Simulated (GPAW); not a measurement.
# Angle-resolved view of bilayer T-SnBr2, part 2 of 2

Aim: the bands that angle-resolved photoemission would see on bilayer T-SnBr2, and the vacuum level. Spin–orbit coupling is left out of the bands unless a step names it.

GPAW 26.7.0; DFT, PBEsol, PAW datasets of GPAW, plane waves, scalar-relativistic.

So far, gap on the k-mesh (eV): step 2 (the crystal that the slab is cut from) 1.82.

### Step 4. Layer-resolved bands, DOS and potential (continued)

The DOS has structure finer than the step of the table below, so its rows give means over 1 eV, whole bins alone (the curve runs from -22.0 to 6.87 eV). Peaks (eV: height): -20.6: 92.2, -13.9: 22.8, -1.6: 20.1, -0.2: 12.4, 4.1: 11.9.

The DOS by E, zero at the valence-band maximum; means over each step:

| E (eV) | DOS (states/eV/cell) |
| --- | --- |
| -21 | 18.3 |
| -20 | 1.74 |
| -19 | 0 |
| -18 | 0 |
| -17 | 0 |
| -16 | 0 |
| -15 | 0.0317 |
| -14 | 7.97 |
| -13 | 0 |
| -12 | 0 |
| -11 | 0 |
| -10 | 0 |
| -9 | 0 |
| -8 | 0 |
| -7 | 0.362 |
| -6 | 3.64 |
| -5 | 0 |
| -4 | 1.60 |
| -3 | 7.06 |
| -2 | 10.6 |
| -1 | 1.20 |
| 0 | 3.59 |
| 1 | 0 |
| 2 | 0.384 |
| 3 | 4.23 |
| 4 | 6.82 |
| 5 | 0.563 |
| 6 | 2.64 |

Electrostatic potential energy averaged over the atom's compensation charge by atom:

| atom | electrostatic potential energy averaged over the atom's compensation charge (eV) |
| --- | --- |
| Br1 | -117 |
| Sn2 | -106 |
| Br3 | -117 |
| Br4 | -117 |
| Sn5 | -106 |
| Br6 | -117 |

States with weight above 0.08 nearest the zero at K of the zone, within the window kept, -6.4 to 6.3 eV (levels that the program groups as degenerate share a row):

| E (eV) | weight, total | weight, top | weight, middle |
| --- | --- | --- | --- |
| -3.48 | 2.00 | 0.60 | 0.80 |
| -3.34 | 2.00 | 0.69 | 0.63 |
| -3.06 | 1.00 | 0.27 | 0.47 |
| -2.94 | 1.00 | 0.28 | 0.44 |
| -1.90 | 2.00 | 0.61 | 0.78 |
| -1.64 | 2.00 | 0.55 | 0.91 |
| -0.17 | 1.00 | 0.32 | 0.36 |
| 0.00 | 1.00 | 0.31 | 0.37 |
| 3.78 | 2.00 | 0.76 | 0.48 |
| 4.07 | 2.00 | 0.77 | 0.47 |

States with weight above 0.08 nearest the zero at Γ of the zone, within the window kept, -6.4 to 6.3 eV (levels that the program groups as degenerate share a row):

| E (eV) | weight, total | weight, top | weight, middle |
| --- | --- | --- | --- |
| -1.99 | 1.00 | 0.24 | 0.52 |
| -1.87 | 2.00 | 0.45 | 1.10 |
| -1.84 | 2.00 | 0.70 | 0.60 |
| -1.74 | 2.00 | 0.66 | 0.69 |
| -1.69 | 2.00 | 0.41 | 1.19 |
| -1.58 | 1.00 | 0.36 | 0.29 |
| -0.86 | 1.00 | 0.37 | 0.26 |
| -0.43 | 1.00 | 0.29 | 0.42 |
| 1.86 | 1.00 | 0.32 | 0.37 |
| 1.98 | 1.00 | 0.31 | 0.38 |

States with weight above 0.08 nearest the zero at M of the zone, within the window kept, -6.4 to 6.3 eV (levels that the program groups as degenerate share a row):

| E (eV) | weight, total | weight, top | weight, middle |
| --- | --- | --- | --- |
| -2.76 | 1.00 | 0.29 | 0.43 |
| -2.69 | 1.00 | 0.32 | 0.36 |
| -2.65 | 1.00 | 0.28 | 0.45 |
| -2.43 | 1.00 | 0.34 | 0.32 |
| -1.75 | 1.00 | 0.28 | 0.45 |
| -1.74 | 1.00 | 0.29 | 0.42 |
| -1.69 | 1.00 | 0.32 | 0.37 |
| -1.66 | 1.00 | 0.25 | 0.51 |
| -0.58 | 1.00 | 0.32 | 0.36 |
| -0.50 | 1.00 | 0.32 | 0.36 |

The largest force component on a free atom is 0.006 eV/Å, so the atoms are at rest for these settings too.

### Step 5. Maps in the surface zone

Analysers record intensity over the zone at fixed energy, so the same weights are taken on a square grid of wave vectors.

File run.py:

```python
import json
import numpy as np
from ase import Atoms
from ase.parallel import paropen
from gpaw import GPAW, PW, FermiDirac, Mixer, MixerDif, setup_paths

setup_paths.insert(0, '.')
atoms = Atoms(['Br', 'Sn', 'Br', 'Br', 'Sn', 'Br'],
              cell=[[4.32981, 0.0, 0.0], [-2.164905, 3.749725, 0.0], [0.0, 0.0, 24.905507]],
              scaled_positions=[[0.333333, 0.666667, 0.69721], [-0.0, 0.0, 0.631755], [0.666667, 0.333333, 0.566118], [0.333333, 0.666667, 0.433882], [0.0, -0.0, 0.368245], [0.666667, 0.333333, 0.30279]],
              pbc=(True, True, True))
params = dict(mode=PW(420),
              xc='PBEsol',
              kpts={'size': (6, 6, 1), 'gamma': True},
              occupations=FermiDirac(0.02),
              nbands=-13,
              maxiter=200,
              txt='gs.txt',
              mixer=Mixer(0.05, 8, 80))
atoms.calc = calc = GPAW(**params)
atoms.get_potential_energy()
ef = calc.get_fermi_level()
nk, ns = len(calc.get_ibz_k_points()), calc.get_number_of_spins()
out = dict(free=atoms.get_potential_energy(force_consistent=True), ef=ef, nel=calc.get_number_of_electrons(), cell=atoms.cell[:], frac=atoms.get_scaled_positions(wrap=False),
           eig=[[calc.get_eigenvalues(k, s) for k in range(nk)] for s in range(ns)], forces=atoms.get_forces(apply_constraint=False))
out['v'] = calc.get_electrostatic_potential().mean(axis=(0, 1))
kpts = [[0.284014, -0.262069, 0.0], [0.373512, -0.306818, 0.0], [0.46301, -0.351567, 0.0], [-0.447491, -0.396316, 0.0], ..., [0.0, 0.0, 0.0]]  # list cut here
bands = calc.fixed_density(kpts=kpts, symmetry='off', txt='bands.txt', convergence={'bands': -3})
out['band_e'] = [[bands.get_eigenvalues(k, s) for k in range(len(kpts))] for s in range(ns)]
bands.write('bands.gpw', mode='all')
with paropen('out.json', 'w') as f:
    json.dump(out, f, default=lambda a: a.tolist())
```

On the command line:

```
> gpaw-setup -f PBEsol Br > setup.log
> gpaw-setup -f PBEsol Sn > setup.log
> OMP_NUM_THREADS=1 mpirun -n 4 gpaw python run.py > run.log
```

Elapsed: 4.4 min, on 4 MPI ranks of Arm Neoverse V1, shared host; 18 min of CPU time.

A(k, E = -0.30 eV), top over kx and ky. Zero: valence-band maximum; centre [0, 0, 0]; axes [1, 0, 0], [0, 1, 0].

Ten even steps from '0' (0.43 eV⁻¹) to '9' (1.02 eV⁻¹):
```
88996368586369988
66532285058223566
65532285058223556
88995368486359988
85249658785694258
86116857875861168
49857889998875894
23688895359888632
21244692029644212
23688895359888632
49857889998875894
86116857875861168
85249658785694258
88995368486359988
65532285058223556
66532285058223566
88996368586369988
```
Columns: kx (Å⁻¹) from -1.04 to 1.04; rows upwards: ky (Å⁻¹) from -1.04 to 1.04.

A(k, E = -0.80 eV), top over kx and ky. Zero: valence-band maximum; centre [0, 0, 0]; axes [1, 0, 0], [0, 1, 0].

Ten even steps from '0' (0.124 eV⁻¹) to '9' (0.716 eV⁻¹):
```
11100001310000111
00000002420000000
00000002420000000
11100001310000111
13421000100012431
02442000100024420
00122110101122100
00000113631100000
00000016961000000
00000113631100000
00122110101122100
02442000100024420
13421000100012431
11100001310000111
00000002420000000
00000002420000000
11100001310000111
```
Columns: kx (Å⁻¹) from -1.04 to 1.04; rows upwards: ky (Å⁻¹) from -1.04 to 1.04.

Levels are drawn here with a half width of 0.2 eV, so heights of A(k,E) don't compare between steps with other widths.

In the map at -0.30 eV the intensity peaks 1.23 Å⁻¹ from the map's centre (the map runs past the first zone), and 100 % of the points pass 30 % of that peak; the grid step of 0.13 Å⁻¹ is coarse against sharp contours.

### Step 6. What came out

| Property | Result |
| --- | --- |
| ionisation potential | 6.28 eV |
| electron affinity (Kohn–Sham) | 4.41 eV |

In words: The valence top of bilayer T-SnBr2 lies 6.28 eV below the vacuum and the lowest empty level 4.41 eV. The gap on the path is indirect, from K to Γ. The structure comes from a computed Materials Project entry, not from a measurement. The in-plane lattice is the parent's, not this functional's own, and band edges are sensitive to such strain. Spin–orbit coupling is left out, which matters for the heavy atoms here. The affinity uses the Kohn–Sham gap, which is too small, so the true affinity is lower and the true ionisation potential usually higher.

[Logs are printed without paths, hosts, clocks, repeated set-up lines and the standing remarks that a program may print on its own settings, such as how far it seeks lower states.]

[Hosts, paths, dates, database ids (printed as entryN), source tags and the programs' standing remarks are cut or masked in the printed files.]

[Maps of the electrostatic potential energy from the unnamed code leave out the sawtooth potential of an applied field or a dipole correction, so their vacuum need not be flat; work functions include it.]
